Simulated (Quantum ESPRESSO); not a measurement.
# SrHfO3: band edges, effective masses and transport, part 5 of 6

How do electrons and holes move in SrHfO3? Find the band edges, their curvature and the transport coefficients against doping.

Quantum ESPRESSO 7.5; DFT PBEsol, scalar-relativistic, plane waves, GBRV ultrasoft pseudopotentials.

So far, gap on the ground-state mesh (eV): step 2 (a first look on a coarse mesh) 3.68; step 3 (relaxing the structure) 3.75. The relaxed cell has a = 4.095, c = 4.118 Å (conventional setting).

**6. Bands along a path**

The levels are followed along a path through the zone.

A path through the symmetry points, for the eye.

Input file bands.in:

```
 &control
  verbosity = 'high'
    calculation='bands',
    prefix='x',
    outdir='./tmp',
    pseudo_dir='./pseudo',
 /
 &system
  nbnd = 31
    ibrav=0,
    nat=5,
    ntyp=3,
    ecutwfc=45.0,
    ecutrho=270.0,
    occupations='fixed',
 /
 &electrons
  diago_full_acc = .true.
  diago_thr_init = 1.0d-9
    conv_thr=1.0d-12,
    mixing_beta=0.7,
    electron_maxstep=100,
 /
ATOMIC_SPECIES
 Sr     87.6200  Sr.upf
 Hf    178.4900  Hf.upf
 O      15.9990  O.upf
CELL_PARAMETERS angstrom
     4.095339992    0.000000000    0.000000000
     0.000000000    4.095339992    0.000000000
     0.000000000    0.000000000    4.117699578
ATOMIC_POSITIONS crystal
 Sr     0.500000000   0.500000000   0.527994514
 Hf     0.000000000   0.000000000   0.995553245
 O      0.500000000   0.000000000   0.967497038
 O      0.000000000   0.500000000   0.967497038
 O      0.000000000   0.000000000   0.485459165
K_POINTS crystal
 75
   0.000000000  0.000000000  0.000000000 1
   0.000000000  0.062500000  0.000000000 1
   0.000000000  0.125000000  0.000000000 1
   0.000000000  0.187500000  0.000000000 1
   0.000000000  0.250000000  0.000000000 1
   0.000000000  0.312500000  0.000000000 1
   0.000000000  0.375000000  0.000000000 1
   0.000000000  0.437500000  0.000000000 1
      [... 67 more points cut here ...]
```

Run with:

```sh
OMP_NUM_THREADS=1 mpirun -n 4 pw.x -nk 4 -in bands.in > bands.out
```

Output:

```text
[banner, memory and clock lines left out]
Program PWSCF v.7.5

     Atomic positions and unit cell read from directory:
     ./tmp/x.save/

     Message from routine setup:
     using ibrav=0 with symmetry is DISCOURAGED, use correct ibrav instead

     G-vector sticks info

     bravais-lattice index     =            0
     lattice parameter (alat)  =       7.7391  a.u.
     unit-cell volume          =     466.0486 (a.u.)^3
     number of atoms/cell      =            5
     number of atomic types    =            3
     number of electrons       =        40.00
     number of Kohn-Sham states=           31
     kinetic-energy cutoff     =      45.0000  Ry
     charge density cutoff     =     270.0000  Ry
     Exchange-correlation= SLA  PW   PSX  PSC
                           (   1   4  10   8   0   0   0)

     celldm(1)=   7.739071  celldm(2)=   0.000000  celldm(3)=   0.000000
     celldm(4)=   0.000000  celldm(5)=   0.000000  celldm(6)=   0.000000

     crystal axes: (cart. coord. in units of alat)
               a(1) = (   1.000000   0.000000   0.000000 )
               a(2) = (   0.000000   1.000000   0.000000 )
               a(3) = (   0.000000   0.000000   1.005460 )

     reciprocal axes: (cart. coord. in units 2 pi/alat)
               b(1) = (  1.000000  0.000000  0.000000 )
               b(2) = (  0.000000  1.000000  0.000000 )
               b(3) = (  0.000000  0.000000  0.994570 )

     PseudoPot. # 1 for Sr read from file:
     ./pseudo/Sr.upf
     Pseudo is Ultrasoft + core correction, Zval = 10.0
     Using radial grid of  883 points,  6 beta functions with:
                l(1) =   0
                l(2) =   0
                l(3) =   1
                l(4) =   1
                l(5) =   2
                l(6) =   2
     Q(r) pseudized with  6 coefficients,  rinner =    1.400   1.400   1.400
                                                       1.400   1.400

     PseudoPot. # 2 for Hf read from file:
     ./pseudo/Hf.upf
     Pseudo is Ultrasoft + core correction, Zval = 12.0
     Using radial grid of  921 points,  8 beta functions with:
                l(1) =   0
                l(2) =   0
                l(3) =   0
                l(4) =   1
                l(5) =   1
                l(6) =   2
                l(7) =   2
                l(8) =   3
     Q(r) pseudized with  6 coefficients,  rinner =    1.200   1.200   1.200
                                                       1.200   1.200   1.200
                                                       1.200

     PseudoPot. # 3 for O  read from file:
     ./pseudo/O.upf
     Pseudo is Ultrasoft + core correction, Zval =  6.0
     Using radial grid of  737 points,  5 beta functions with:
                l(1) =   0
                l(2) =   0
                l(3) =   1
                l(4) =   1
                l(5) =   2
     Q(r) pseudized with  8 coefficients,  rinner =    0.900   0.900   0.900
                                                       0.900   0.900

     atomic species   valence    mass     pseudopotential
     Sr               10.00    87.62000     Sr( 1.00)
     Hf               12.00   178.49000     Hf( 1.00)
     O                 6.00    15.99900     O ( 1.00)

      8 Sym. Ops. (no inversion) found

   Cartesian axes

     site n.     atom                  positions (alat units)
         1        Sr     tau(   1) = (   0.5000000   0.5000000   0.5308772  )
         2        Hf     tau(   2) = (   0.0000000   0.0000000   1.0009887  )
         3        O      tau(   3) = (   0.5000000   0.0000000   0.9727793  )
         4        O      tau(   4) = (   0.0000000   0.5000000   0.9727793  )
         5        O      tau(   5) = (   0.0000000   0.0000000   0.4881097  )

   Crystallographic axes

     site n.     atom                  positions (cryst. coord.)
         1        Sr     tau(   1) = (  0.5000000  0.5000000  0.5279945  )
         2        Hf     tau(   2) = (  0.0000000  0.0000000  0.9955532  )
         3        O      tau(   3) = (  0.5000000  0.0000000  0.9674970  )
         4        O      tau(   4) = (  0.0000000  0.5000000  0.9674970  )
         5        O      tau(   5) = (  0.0000000  0.0000000  0.4854592  )

     number of k points=    75
                       cart. coord. in units 2pi/alat
        k(    1) = (   0.0000000   0.0000000   0.0000000), wk =   0.0266667
        k(    2) = (   0.0000000   0.0625000   0.0000000), wk =   0.0266667
        k(    3) = (   0.0000000   0.1250000   0.0000000), wk =   0.0266667
        k(    4) = (   0.0000000   0.1875000   0.0000000), wk =   0.0266667
        k(    5) = (   0.0000000   0.2500000   0.0000000), wk =   0.0266667
        k(    6) = (   0.0000000   0.3125000   0.0000000), wk =   0.0266667
        [...]

                       cryst. coord.
        k(    1) = (   0.0000000   0.0000000   0.0000000), wk =   0.0266667
        k(    2) = (   0.0000000   0.0625000   0.0000000), wk =   0.0266667
        k(    3) = (   0.0000000   0.1250000   0.0000000), wk =   0.0266667
        k(    4) = (   0.0000000   0.1875000   0.0000000), wk =   0.0266667
        k(    5) = (   0.0000000   0.2500000   0.0000000), wk =   0.0266667
        k(    6) = (   0.0000000   0.3125000   0.0000000), wk =   0.0266667
        [...]

     Dense  grid:    34921 G-vectors     FFT dimensions: (  45,  45,  45)

     Smooth grid:    19037 G-vectors     FFT dimensions: (  36,  36,  36)

     Dynamical RAM for                 wfc:       1.12 MB

     Dynamical RAM for     wfc (w. buffer):       1.12 MB

     Dynamical RAM for           str. fact:       1.60 MB

     Dynamical RAM for           local pot:       0.00 MB

     Dynamical RAM for          nlocal pot:       3.01 MB

     Dynamical RAM for                qrad:       9.50 MB

     Dynamical RAM for          rho,v,vnew:       3.68 MB

     Dynamical RAM for           G-vectors:       2.14 MB

     Dynamical RAM for          h,s,v(r/c):       0.18 MB

     Dynamical RAM for          <psi|beta>:       0.04 MB

     Dynamical RAM for                 psi:       2.25 MB

     Dynamical RAM for                hpsi:       2.25 MB

     Dynamical RAM for                spsi:       2.25 MB

     Dynamical RAM for      wfcinit/wfcrot:       2.27 MB

     Dynamical RAM for           addusdens:      51.15 MB

     Check: negative core charge=   -0.000002

     The potential is recalculated from file :
     ./tmp/x.save/charge-density

     negative rho (up, down):  1.821E-01 0.000E+00
     Starting wfcs are   38 randomized atomic wfcs

     Band Structure Calculation
     Davidson diagonalization with overlap

     Computing kpt #:     1  of    19 on this pool

     Computing kpt #:     2  of    19 on this pool

     Computing kpt #:     3  of    19 on this pool

     Computing kpt #:     4  of    19 on this pool

     Computing kpt #:     5  of    19 on this pool

     Computing kpt #:     6  of    19 on this pool

     Computing kpt #:     7  of    19 on this pool

     Computing kpt #:     8  of    19 on this pool

     Computing kpt #:     9  of    19 on this pool

     Computing kpt #:    10  of    19 on this pool

     Computing kpt #:    11  of    19 on this pool

     Computing kpt #:    12  of    19 on this pool

     Computing kpt #:    13  of    19 on this pool

     Computing kpt #:    14  of    19 on this pool

     Computing kpt #:    15  of    19 on this pool

     Computing kpt #:    16  of    19 on this pool

     Computing kpt #:    17  of    19 on this pool

     Computing kpt #:    18  of    19 on this pool

     Computing kpt #:    19  of    19 on this pool

     ethr =  1.00E-09,  avg # of iterations = 24.9

     End of band structure calculation

          k = 0.0000 0.0000 0.0000 (  2373 PWs)   bands (ev):

   -50.2072 -23.7098 -19.0871 -19.0871 -19.0786  -7.5845  -6.8742  -6.8349
    -5.7004  -5.7004  -5.6319   7.2406   7.2835   7.2835   8.2112   8.2560
     8.2560   8.9774   8.9774   9.0358  13.0625  13.2506  13.2506  13.8974
    14.4756  14.4871  18.0039  18.0350  18.0350  18.4450  18.4895

          k = 0.0000 0.0625 0.0000 (  2393 PWs)   bands (ev):

   -50.2072 -23.7094 -19.0935 -19.0869 -19.0784  -7.5787  -6.8656  -6.8338
    -5.6996  -5.6792  -5.6288   7.2097   7.2496   7.2767   8.1715   8.2166
     8.2312   8.8412   8.9606   9.0380  13.1400  13.2901  13.3228  13.9876
    14.5327  14.5465  17.9607  18.0452  18.0471  18.4538  18.6190

          k = 0.0000 0.1250 0.0000 (  2391 PWs)   bands (ev):

   -50.2071 -23.7084 -19.1114 -19.0863 -19.0777  -7.5727  -6.8385  -6.8178
    -5.6974  -5.6445  -5.5975   7.0452   7.2217   7.2576   8.0567   8.1051
     8.1625   8.5289   8.9211   9.0041  13.2562  13.5038  13.5364  14.2344
    14.7000  14.7211  17.8262  18.0814  18.0894  18.4564  18.9640

          k = 0.0000 0.1875 0.0000 (  2395 PWs)   bands (ev):

   -50.2070 -23.7068 -19.1377 -19.0853 -19.0767  -7.5874  -6.8271  -6.7299
    -5.6940  -5.6344  -5.5158   6.7599   7.1910   7.2298   7.8772   7.9430
     8.0650   8.1497   8.8771   8.9598  13.3464  13.8663  13.9057  14.5886
    14.9582  15.0091  17.6257  18.1292  18.1384  18.4579  19.3804

     [... levels at further points cut ...]
          k = 0.5000 0.5000 0.4973 (  2344 PWs)   bands (ev):

   -50.2055 -23.6784 -19.2396 -19.2396 -19.2203  -6.2621  -6.2621  -5.9105
    -5.8878  -5.5750  -5.5750   4.7914   5.3884   5.4615   5.7796   5.8411
     5.8411   9.2570   9.3165   9.3165  15.5962  15.5962  15.6435  17.1252
    17.5586  17.5586  18.0225  18.2884  18.3299  22.1337  22.1337

     XML data file, pseudopotentials, collected wavefunctions
```

The job ended after 16 s (4 MPI ranks of Arm Neoverse V1, shared host; peak memory 0.11 GiB).

The electronic bands at the labelled points (eV, zero at the Fermi or highest occupied level of the dense run; v1 is the highest filled band, c1 the lowest empty one):

```tsv
point	v4	v3	v2	v1	c1	c2	c3	c4
Γ	-1.06	-0.34	-0.34	-0.28	3.75	3.93	3.93	4.58
halfway	-1.49	-1.36	-0.48	-0.40	4.13	4.95	5.08	5.68
X	-2.03	-1.62	-0.55	-0.47	4.45	6.08	6.50	6.78
halfway	-1.66	-1.32	-0.72	-0.60	5.44	6.35	6.61	7.30
M	-1.42	-1.42	-0.89	-0.12	6.51	6.51	6.87	7.04
halfway	-1.55	-1.23	-0.71	-0.60	5.20	5.22	5.48	6.46
Γ	-1.06	-0.34	-0.34	-0.28	3.75	3.93	3.93	4.58
halfway	-1.55	-1.45	-0.42	-0.42	3.98	5.18	5.18	5.70
Z	-1.95	-1.74	-0.46	-0.46	4.29	6.65	6.69	6.69
halfway	-1.72	-1.39	-0.74	-0.53	5.45	6.57	6.64	7.04
R	-1.48	-1.46	-0.89	-0.04	6.56	6.62	6.71	7.07
halfway	-2.51	-0.63	-0.57	-0.02	6.33	6.63	6.80	7.53
A	-3.48	-0.06	0.00	0.00	6.28	6.28	6.33	7.81
halfway	-2.45	-0.87	-0.68	-0.45	5.91	6.54	6.98	7.38
Z	-1.95	-1.74	-0.46	-0.46	4.29	6.65	6.69	6.69
jump to X	-2.03	-1.62	-0.55	-0.47	4.45	6.08	6.50	6.78
halfway	-1.72	-1.36	-0.77	-0.52	5.55	6.38	6.53	7.08
R	-1.48	-1.46	-0.89	-0.04	6.56	6.62	6.71	7.07
jump to M	-1.42	-1.42	-0.89	-0.12	6.51	6.51	6.87	7.04
halfway	-2.57	-0.57	-0.57	-0.09	6.57	6.57	6.61	7.61
A	-3.48	-0.06	0.00	0.00	6.28	6.28	6.33	7.81
```

The path shows an indirect gap of 3.75 eV (valence top at A, conduction bottom at Γ). The least direct gap is 4.03 eV.

[end of part 5 of 6]

[Launcher and loader lines and one remark on files are left out of these logs.]

[Logs are printed without paths, hosts, clocks, repeated set-up lines and the standing remarks that a program may print on its own settings, such as how far it seeks lower states.]

[Hosts, paths, dates, database ids (printed as entryN), source tags and the programs' standing remarks are cut or masked in the printed files.]
